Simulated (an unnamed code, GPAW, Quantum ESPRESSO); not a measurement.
# Angle-resolved view of monolayer ZrHBr, part 5 of 6

Aim: the bands that angle-resolved photoemission would see on monolayer ZrHBr, and the vacuum level.

unnamed code, Quantum ESPRESSO 7.5 and GPAW 26.7.0; DFT, LDA, plane-wave PAW, default files, scalar-relativistic (the session's first sound run).

So far. Step 2 (The crystal that the slab is cut from): At the Fermi level the DOS is 1.80 states/eV a cell, and on the broadened curves Zr 4d holds 89 % of the total there. Step 4 (Bands by layer): The largest force component on a free atom is 0.113 eV/Å. The relaxation held a dispersion term that this run leaves out, so the two needn't agree; the term doesn't enter the levels. At the Fermi level the DOS is 2.00 states/eV a cell, and on the broadened curves Zr 4d holds 92 % of the total there.

### Step 8. Quantum ESPRESSO: bands

Level of this step: DFT, LDA, plane waves, ultrasoft GBRV pseudopotentials, scalar-relativistic (Quantum ESPRESSO).

The bands are solved at chosen points on the fixed potential, and their plane-wave coefficients give each state's share by layer.

Contents of bands.in:

```
&control
  calculation = 'bands'
  prefix = 'pes'
  outdir = './tmp'
  pseudo_dir = './pp'
  verbosity = 'high'
/
&system
  ibrav = 0
  nat = 6
  ntyp = 3
  ecutwfc = 40.0
  ecutrho = 200.0
  occupations = 'smearing'
  nbnd = 28
  smearing = 'fd'
  degauss = 0.00367
/
&electrons
  conv_thr = 6e-09
  mixing_beta = 0.3
  electron_maxstep = 120
  mixing_mode = 'local-TF'
  diago_full_acc = .true.
/
ATOMIC_SPECIES
Br 79.9040 br_lda_v1.4.uspp.F.UPF
Zr 91.2240 zr_lda_v1.uspp.F.UPF
H 1.0080 h_lda_v1.4.uspp.F.UPF
CELL_PARAMETERS angstrom
 3.450975235 -0.000000000 0.000000000
 -1.725487617 2.988632221 0.000000000
 0.000000000 0.000000000 21.775042781
ATOMIC_POSITIONS crystal
Br 0.666666667 0.333333333 0.647897380
Zr 0.333333333 0.666666667 0.564083887
H 0.666666667 0.333333333 0.527222885
H 0.333333333 0.666666667 0.472777115
Zr 0.666666667 0.333333333 0.435916113
Br 0.333333333 0.666666667 0.352102620
K_POINTS crystal
48
 0.33333333 0.33333333 0.00000000 1
 0.31666667 0.31666667 0.00000000 1
 0.30000000 0.30000000 0.00000000 1
 0.28333333 0.28333333 0.00000000 1
 0.26666667 0.26666667 0.00000000 1
 0.25000000 0.25000000 0.00000000 1
 ! [... 40 more points ...]
 0.36666667 0.26666667 0.00000000 1
 0.35000000 0.30000000 0.00000000 1
```

Started as:

```bash
OMP_NUM_THREADS=1 mpirun -n 8 pw.x -nk 8 -in bands.in > bands.out
```

Log:

```text
[banner, memory and clock lines left out]
Program PWSCF v.7.5 starts

          URL

     Atomic positions and unit cell read from directory:
     ./tmp/pes.save/

     Message from routine setup:
     using ibrav=0 with symmetry is DISCOURAGED, use correct ibrav instead

     G-vector sticks info

     bravais-lattice index     =            0
     lattice parameter (alat)  =       6.5214  a.u.
     unit-cell volume          =    1515.5488 (a.u.)^3
     number of atoms/cell      =            6
     number of atomic types    =            3
     number of electrons       =        40.00
     number of Kohn-Sham states=           28
     kinetic-energy cutoff     =      40.0000  Ry
     charge density cutoff     =     200.0000  Ry
     Exchange-correlation=  SLA  PZ   NOGX NOGC
                           (   1   1   0   0   0   0   0)

     celldm(1)=   6.521398  celldm(2)=   0.000000  celldm(3)=   0.000000
     celldm(4)=   0.000000  celldm(5)=   0.000000  celldm(6)=   0.000000

     crystal axes: (cart. coord. in units of alat)
               a(1) = (   1.000000  -0.000000   0.000000 )
               a(2) = (  -0.500000   0.866025   0.000000 )
               a(3) = (   0.000000   0.000000   6.309823 )

     reciprocal axes: (cart. coord. in units 2 pi/alat)
               b(1) = (  1.000000  0.577350 -0.000000 )
               b(2) = (  0.000000  1.154701 -0.000000 )
               b(3) = ( -0.000000 -0.000000  0.158483 )

     PseudoPot. # 1 for Br read from file:
     ./pp/br_lda_v1.4.uspp.F.UPF
     Pseudo is Ultrasoft + core correction, Zval =  7.0
     Generated by new atomic code, or converted to UPF format
     Using radial grid of  879 points,  6 beta functions with:
                l(1) =   0
                l(2) =   0
                l(3) =   1
                l(4) =   1
                l(5) =   2
                l(6) =   2
     Q(r) pseudized with  8 coefficients,  rinner =    1.100   1.100   1.100
                                                       1.100   1.100

     PseudoPot. # 2 for Zr read from file:
     ./pp/zr_lda_v1.uspp.F.UPF
     Pseudo is Ultrasoft + core correction, Zval = 12.0
     Generated by new atomic code, or converted to UPF format
     Using radial grid of  887 points,  6 beta functions with:
                l(1) =   0
                l(2) =   0
                l(3) =   1
                l(4) =   1
                l(5) =   2
                l(6) =   2
     Q(r) pseudized with  6 coefficients,  rinner =    1.200   1.200   1.200
                                                       1.200   1.200

     PseudoPot. # 3 for H  read from file:
     ./pp/h_lda_v1.4.uspp.F.UPF
     Pseudo is Ultrasoft, Zval =  1.0
     Generated by new atomic code, or converted to UPF format
     Using radial grid of  615 points,  2 beta functions with:
                l(1) =   0
                l(2) =   0
     Q(r) pseudized with  8 coefficients,  rinner =    0.700

     atomic species   valence    mass     pseudopotential
     Br                7.00    79.90400     Br( 1.00)
     Zr               12.00    91.22400     Zr( 1.00)
     H                 1.00     1.00800     H ( 1.00)

     12 Sym. Ops., with inversion, found

                                    s                        frac. trans.

      isym =  1     identity

 cryst.   s( 1) = (     1          0          0      )
                  (     0          1          0      )
                  (     0          0          1      )

 cart.    s( 1) = (  1.0000000  0.0000000  0.0000000 )
                  (  0.0000000  1.0000000  0.0000000 )
                  (  0.0000000  0.0000000  1.0000000 )

      isym =  2     180 deg rotation - cart. axis [1,0,0]

 cryst.   s( 2) = (     1          0          0      )
                  (    -1         -1          0      )
                  (     0          0         -1      )

 cart.    s( 2) = (  1.0000000 -0.0000000  0.0000000 )
                  (  0.0000000 -1.0000000  0.0000000 )
                  (  0.0000000  0.0000000 -1.0000000 )

      isym =  3     120 deg rotation - cryst. axis [0,0,1]

 cryst.   s( 3) = (     0          1          0      )
                  (    -1         -1          0      )
                  (     0          0          1      )

 cart.    s( 3) = ( -0.5000000 -0.8660254  0.0000000 )
                  (  0.8660254 -0.5000000  0.0000000 )
                  (  0.0000000  0.0000000  1.0000000 )

      isym =  4     120 deg rotation - cryst. axis [0,0,-1]

 cryst.   s( 4) = (    -1         -1          0      )
                  (     1          0          0      )
                  (     0          0          1      )

 cart.    s( 4) = ( -0.5000000  0.8660254  0.0000000 )
                  ( -0.8660254 -0.5000000  0.0000000 )
                  (  0.0000000  0.0000000  1.0000000 )

      isym =  5     180 deg rotation - cryst. axis [0,1,0]

 cryst.   s( 5) = (    -1         -1          0      )
[...]
cart.    s( 5) = ( -0.5000000 -0.8660254  0.0000000 )
[...]
isym =  6     180 deg rotation - cryst. axis [1,1,0]

 cryst.   s( 6) = (     0          1          0      )
[...]
cart.    s( 6) = ( -0.5000000  0.8660254  0.0000000 )
[...]
isym =  7     inversion

 cryst.   s( 7) = (    -1          0          0      )
[...]
cart.    s( 7) = ( -1.0000000 -0.0000000  0.0000000 )
[...]
isym =  8     inv. 180 deg rotation - cart. axis [1,0,0]

 cryst.   s( 8) = (    -1          0          0      )
[...]
cart.    s( 8) = ( -1.0000000  0.0000000  0.0000000 )
[...]
isym =  9     inv. 120 deg rotation - cryst. axis [0,0,1]

 cryst.   s( 9) = (     0         -1          0      )
[...]
cart.    s( 9) = (  0.5000000  0.8660254  0.0000000 )
[...]
isym = 10     inv. 120 deg rotation - cryst. axis [0,0,-1]

 cryst.   s(10) = (     1          1          0      )
[...]
cart.    s(10) = (  0.5000000 -0.8660254  0.0000000 )
[...]
isym = 11     inv. 180 deg rotation - cryst. axis [0,1,0]

 cryst.   s(11) = (     1          1          0      )
                  (     0         -1          0      )
                  (     0          0          1      )

 cart.    s(11) = (  0.5000000  0.8660254  0.0000000 )
                  (  0.8660254 -0.5000000  0.0000000 )
                  (  0.0000000  0.0000000  1.0000000 )

      isym = 12     inv. 180 deg rotation - cryst. axis [1,1,0]

 cryst.   s(12) = (     0         -1          0      )
                  (    -1          0          0      )
[...]
k(    5) = (   0.2666667   0.4618802   0.0000000), wk =   0.0416667
        k(    6) = (   0.2500000   0.4330127   0.0000000), wk =   0.0416667
        k(    7) = (   0.2333333   0.4041452   0.0000000), wk =   0.0416667
        k(    8) = (   0.2166667   0.3752777   0.0000000), wk =   0.0416667
        k(    9) = (   0.2000000   0.3464102   0.0000000), wk =   0.0416667
        k(   10) = (   0.1833333   0.3175426   0.0000000), wk =   0.0416667
        k(   11) = (   0.1666667   0.2886751   0.0000000), wk =   0.0416667
        k(   12) = (   0.1500000   0.2598076   0.0000000), wk =   0.0416667
        k(   13) = (   0.1333333   0.2309401   0.0000000), wk =   0.0416667
        k(   14) = (   0.1166667   0.2020726   0.0000000), wk =   0.0416667
        k(   15) = (   0.1000000   0.1732051   0.0000000), wk =   0.0416667
        k(   16) = (   0.0833333   0.1443376   0.0000000), wk =   0.0416667
[...]
cryst. coord.
[...]
k(   41) = (   0.4666667   0.0666667   0.0000000), wk =   0.0416667
        k(   42) = (   0.4500000   0.1000000   0.0000000), wk =   0.0416667
        k(   43) = (   0.4333333   0.1333333   0.0000000), wk =   0.0416667
        k(   44) = (   0.4166667   0.1666667   0.0000000), wk =   0.0416667
        k(   45) = (   0.4000000   0.2000000   0.0000000), wk =   0.0416667
        k(   46) = (   0.3833333   0.2333333   0.0000000), wk =   0.0416667
        k(   47) = (   0.3666667   0.2666667   0.0000000), wk =   0.0416667
        k(   48) = (   0.3500000   0.3000000   0.0000000), wk =   0.0416667

     Dense  grid:    72455 G-vectors     FFT dimensions: (  30,  30, 192)

     Smooth grid:    51735 G-vectors     FFT dimensions: (  27,  27, 180)

     The potential is recalculated from file :
     ./tmp/pes.save/charge-density

     negative rho (up, down):  1.182E-01 0.000E+00
     Starting wfcs are   36 randomized atomic wfcs

     Band Structure Calculation
     Davidson diagonalization with overlap

     Computing kpt #:     1  of     6 on this pool

     Computing kpt #:     2  of     6 on this pool

     Computing kpt #:     3  of     6 on this pool

     Computing kpt #:     4  of     6 on this pool

     Computing kpt #:     5  of     6 on this pool

     Computing kpt #:     6  of     6 on this pool

     ethr =  1.50E-11,  avg # of iterations = 37.2

     End of band structure calculation

          k = 0.3333 0.5774 0.0000 (  6450 PWs)   bands (ev):

   -46.7624 -46.7624 -25.1110 -25.1110 -24.9872 -24.9180 -24.9180 -24.9054
   -14.0915 -14.0915  -3.9363  -3.9363  -3.7965  -3.7431  -3.1925  -3.1925
    -2.1907  -2.1907   0.7310   2.9489   3.1808   4.8150   4.8150   4.8586
     5.4016   5.4016   7.3427   7.3427

          k = 0.3167 0.5485 0.0000 (  6456 PWs)   bands (ev):

   -46.7637 -46.7615 -25.1150 -25.1105 -24.9856 -24.9210 -24.9195 -24.8951
   -14.0953 -14.0946  -4.0192  -3.9563  -3.7898  -3.6600  -3.1763  -3.1669
    -2.2072  -2.1697   0.7363   2.9139   3.1675   4.6657   4.8666   4.9927
     5.2974   5.5237   7.3062   7.3592

          k = 0.3000 0.5196 0.0000 (  6462 PWs)   bands (ev):

   -46.7654 -46.7609 -25.1215 -25.1118 -24.9841 -24.9208 -24.9177 -24.8785
   -14.1066 -14.1053  -4.1101  -4.0223  -3.7945  -3.5319  -3.1199  -3.1040
    -2.2173  -2.1426   0.7506   2.8209   3.1325   4.5097   4.8863   5.1384
     5.2796   5.6573   7.2802   7.3210

          k = 0.2833 0.4907 0.0000 (  6478 PWs)   bands (ev):

   -46.7676 -46.7608 -25.1280 -25.1131 -24.9854 -24.9185 -24.9072 -24.8607
   -14.1262 -14.1245  -4.1921  -4.0676  -3.8114  -3.4383  -3.0396  -2.9931
    -2.2184  -2.1060   0.7711   2.6913   3.0881   4.3505   4.8865   5.0929
     5.4936   5.7675   7.1980   7.2770

          k = 0.2667 0.4619 0.0000 (  6473 PWs)   bands (ev):

   -46.7703 -46.7610 -25.1332 -25.1128 -24.9885 -24.9136 -24.8915 -24.8421
   -14.1542 -14.1524  -4.2657  -4.0815  -3.8272  -3.3884  -2.9488  -2.8397
    -2.2075  -2.0569   0.7952   2.5447   3.0456   4.1950   4.8157   5.0960
     5.6957   5.8218   6.9846   7.2912

          k = 0.2500 0.4330 0.0000 (  6473 PWs)   bands (ev):

   -46.7735 -46.7618 -25.1373 -25.1093 -24.9910 -24.9073 -24.8729 -24.8232
[...]
5.8084   5.8095   6.7071   7.2745

          k = 0.2333 0.4041 0.0000 (  6467 PWs)   bands (ev):

[...]
5.7356   5.7933   6.3980   7.2107

          k = 0.2167 0.3753 0.0000 (  6479 PWs)   bands (ev):

[...]
5.6183   5.6585   6.0854   7.1742

          k = 0.2000 0.3464 0.0000 (  6467 PWs)   bands (ev):

[...]
5.4678   5.4857   5.7953   7.1782

          k = 0.1833 0.3175 0.0000 (  6481 PWs)   bands (ev):

[...]
5.2927   5.3947   5.5511   7.1900

          k = 0.1667 0.2887 0.0000 (  6489 PWs)   bands (ev):

[...]
5.1158   5.3576   5.3598   7.1353

          k = 0.1500 0.2598 0.0000 (  6503 PWs)   bands (ev):

[...]
4.9711   5.2005   5.3246   6.9504

          k = 0.1333 0.2309 0.0000 (  6499 PWs)   bands (ev):

[...]
4.8735   5.0696   5.2786   6.7257

          k = 0.1167 0.2021 0.0000 (  6503 PWs)   bands (ev):

[...]
4.8134   4.9635   5.2221   6.5141

          k = 0.1000 0.1732 0.0000 (  6511 PWs)   bands (ev):

[...]
4.7730   4.8847   5.1579   6.3002

          k = 0.0833 0.1443 0.0000 (  6523 PWs)   bands (ev):

[...]
4.7429   4.8326   5.0891   6.0851

[...]
k = 0.4667 0.3464 0.0000 (  6436 PWs)   bands (ev):

[...]
5.5186   5.6661   6.0334   6.3418

          k = 0.4500 0.3753 0.0000 (  6442 PWs)   bands (ev):

[...]
5.4930   5.6562   6.2164   6.5973

          k = 0.4333 0.4041 0.0000 (  6448 PWs)   bands (ev):

[...]
5.4602   5.6987   6.4326   6.8487

          k = 0.4167 0.4330 0.0000 (  6454 PWs)   bands (ev):

[...]
5.4082   5.7360   6.6601   7.0752

          k = 0.4000 0.4619 0.0000 (  6470 PWs)   bands (ev):

[...]
5.3314   5.7358   6.8740   7.2468

          k = 0.3833 0.4907 0.0000 (  6462 PWs)   bands (ev):

[...]
-14.1157 -14.1137  -4.3717  -4.0688  -3.6459  -3.5731  -2.9805  -2.9243
    -2.2379  -2.1204   0.7772   2.6578   3.1121   4.7037   4.9714   5.1516
     5.2424   5.6910   7.0548   7.3443

          k = 0.3667 0.5196 0.0000 (  6438 PWs)   bands (ev):

   -46.7650 -46.7610 -25.1205 -25.1185 -24.9767 -24.9428 -24.9011 -24.8780
   -14.1035 -14.1021  -4.2169  -3.9873  -3.6969  -3.6095  -3.1143  -3.0642
    -2.2244  -2.1461   0.7529   2.8075   3.1393   4.6746   4.9081   5.0854
     5.2448   5.6108   7.1932   7.3795

          k = 0.3500 0.5485 0.0000 (  6438 PWs)   bands (ev):

   -46.7636 -46.7616 -25.1144 -25.1120 -24.9846 -24.9294 -24.9110 -24.8959
   -14.0949 -14.0942  -4.0589  -3.9258  -3.7634  -3.6841  -3.1809  -3.1562
    -2.2084  -2.1698   0.7366   2.9118   3.1683   4.7071   4.8708   4.9562
     5.3089   5.5099   7.2879   7.3730

     XML data file, pseudopotentials, collected wavefunctions

```

A(k,E), total over k along the path and E. Zero: Fermi level.

Ten even steps from '_' (0.0 eV⁻¹) to '@' (7.4 eV⁻¹), each cell a mean:
```
++++--::::--++**++==--==++==----========++==--....++####**++
==--..::::__..--==**##########**==::::==--==::::::....::--==
____::::..::::__________________..----..::__________________
________..::--==--..__________..::......__........__________
==::::....______::====++==++==--::----::::..____..::::::::==
..::::....::::::::::--======------..__________________::::..
______..::..____::::::..__..::::..________________..::______
__________..::::::::::::::::::::--::::::::::::::::__________
____________..::..________________::::..____________________
::::::::::..__________________________..::::::::::::::::::::
____________________________________________________________
____________________________________________________________
____________________________________________________________
______________..==++##@@@@@@##++==::________________________
________..--++++==++++::::::++**==++++++++==----..__________
========++==--==--::__________..--------------==****========
__....--==--::::::::::::::::::::::::__..::::::::::--++::..__
======::....----..______________..----________________======
------::--==::______________________::--::----============--
%%**++++==::::::..______________..::::--==--......__..--++%%
____::::::..______::::::::::::::..________..::::::::--::..__
__________..::..____________________::::::::::::::::..______
```
Columns: k along the path (Å⁻¹) from 0 to 2.87; rows upwards: E (eV) from -7.7 to 2.65.

Peaks of A(k,E) at the labelled points: for each region the eleven nearest the zero at most, each over 6 % of that point's highest, and the highest may be left out; weight and spread sum the levels within three half widths or 0.3 eV, so near peaks share levels. Peaks of the spectral function, the first 40 of 69 rows:

```csv
point,weight on,E (eV),A (1/eV),weight near the peak,rms spread of levels (eV)
K,total,-6.54,13.5,4,0.085
K,total,-6.4,11.14,4,0.085
K,total,-5.8,12.66,2,0
K,total,-4.8,12.65,2,0
K,total,-1.88,6.35,1,0
K,total,0.34,6.605,2,0.116
K,total,0.56,6.6,2,0.116
K,total,2.2,16.43,3,0.021
K,top,-6.54,4.388,1.588,0.084
K,top,-6.4,5.181,1.588,0.084
K,top,-5.8,5.583,0.883,0
K,top,-4.8,4.483,0.708,0
K,top,-1.88,1.083,0.17,0
K,top,0.34,2.574,0.76,0.116
K,top,0.56,2.441,0.76,0.116
K,top,2.2,5.816,1.056,0.02
K,middle,-6.56,4.787,0.825,0.04
K,middle,-5.8,1.497,0.234,0
K,middle,-4.8,3.679,0.583,0
K,middle,-1.88,4.184,0.66,0
K,middle,0.34,1.456,0.48,0.115
K,middle,0.56,1.718,0.48,0.115
K,middle,2.22,4.832,0.888,0.021
Γ,total,-7.16,6.199,1,0
Γ,total,-4.98,6.428,1,0
Γ,total,-4.06,6.693,1,0
Γ,total,-3.62,20.29,4,0.026
Γ,total,-0.78,6.368,1,0
Γ,total,0,12.46,2,0
Γ,total,0.5,12.81,2,0
Γ,total,2.12,14.85,4,0.057
Γ,total,2.24,14.66,4,0.057
Γ,total,2.58,6.788,1,0
Γ,top,-7.16,2.33,0.376,0
Γ,top,-4.98,2.407,0.374,0
Γ,top,-4.06,2.18,0.317,0
Γ,top,-3.62,9.838,1.943,0.026
Γ,top,-0.78,2.28,0.358,0
Γ,top,0,3.794,0.607,0
Γ,top,0.5,4.636,0.725,0
```

(Part 5 of 6 ends here.)

[Logs are printed without paths, hosts, clocks, repeated set-up lines and the standing remarks that a program may print on its own settings, such as how far it seeks lower states.]

[Hosts, paths, dates, database ids (printed as entryN), source tags and the programs' standing remarks are cut or masked in the printed files.]

[Maps of the electrostatic potential energy from the unnamed code leave out the sawtooth potential of an applied field or a dipole correction, so their vacuum need not be flat; work functions include it.]
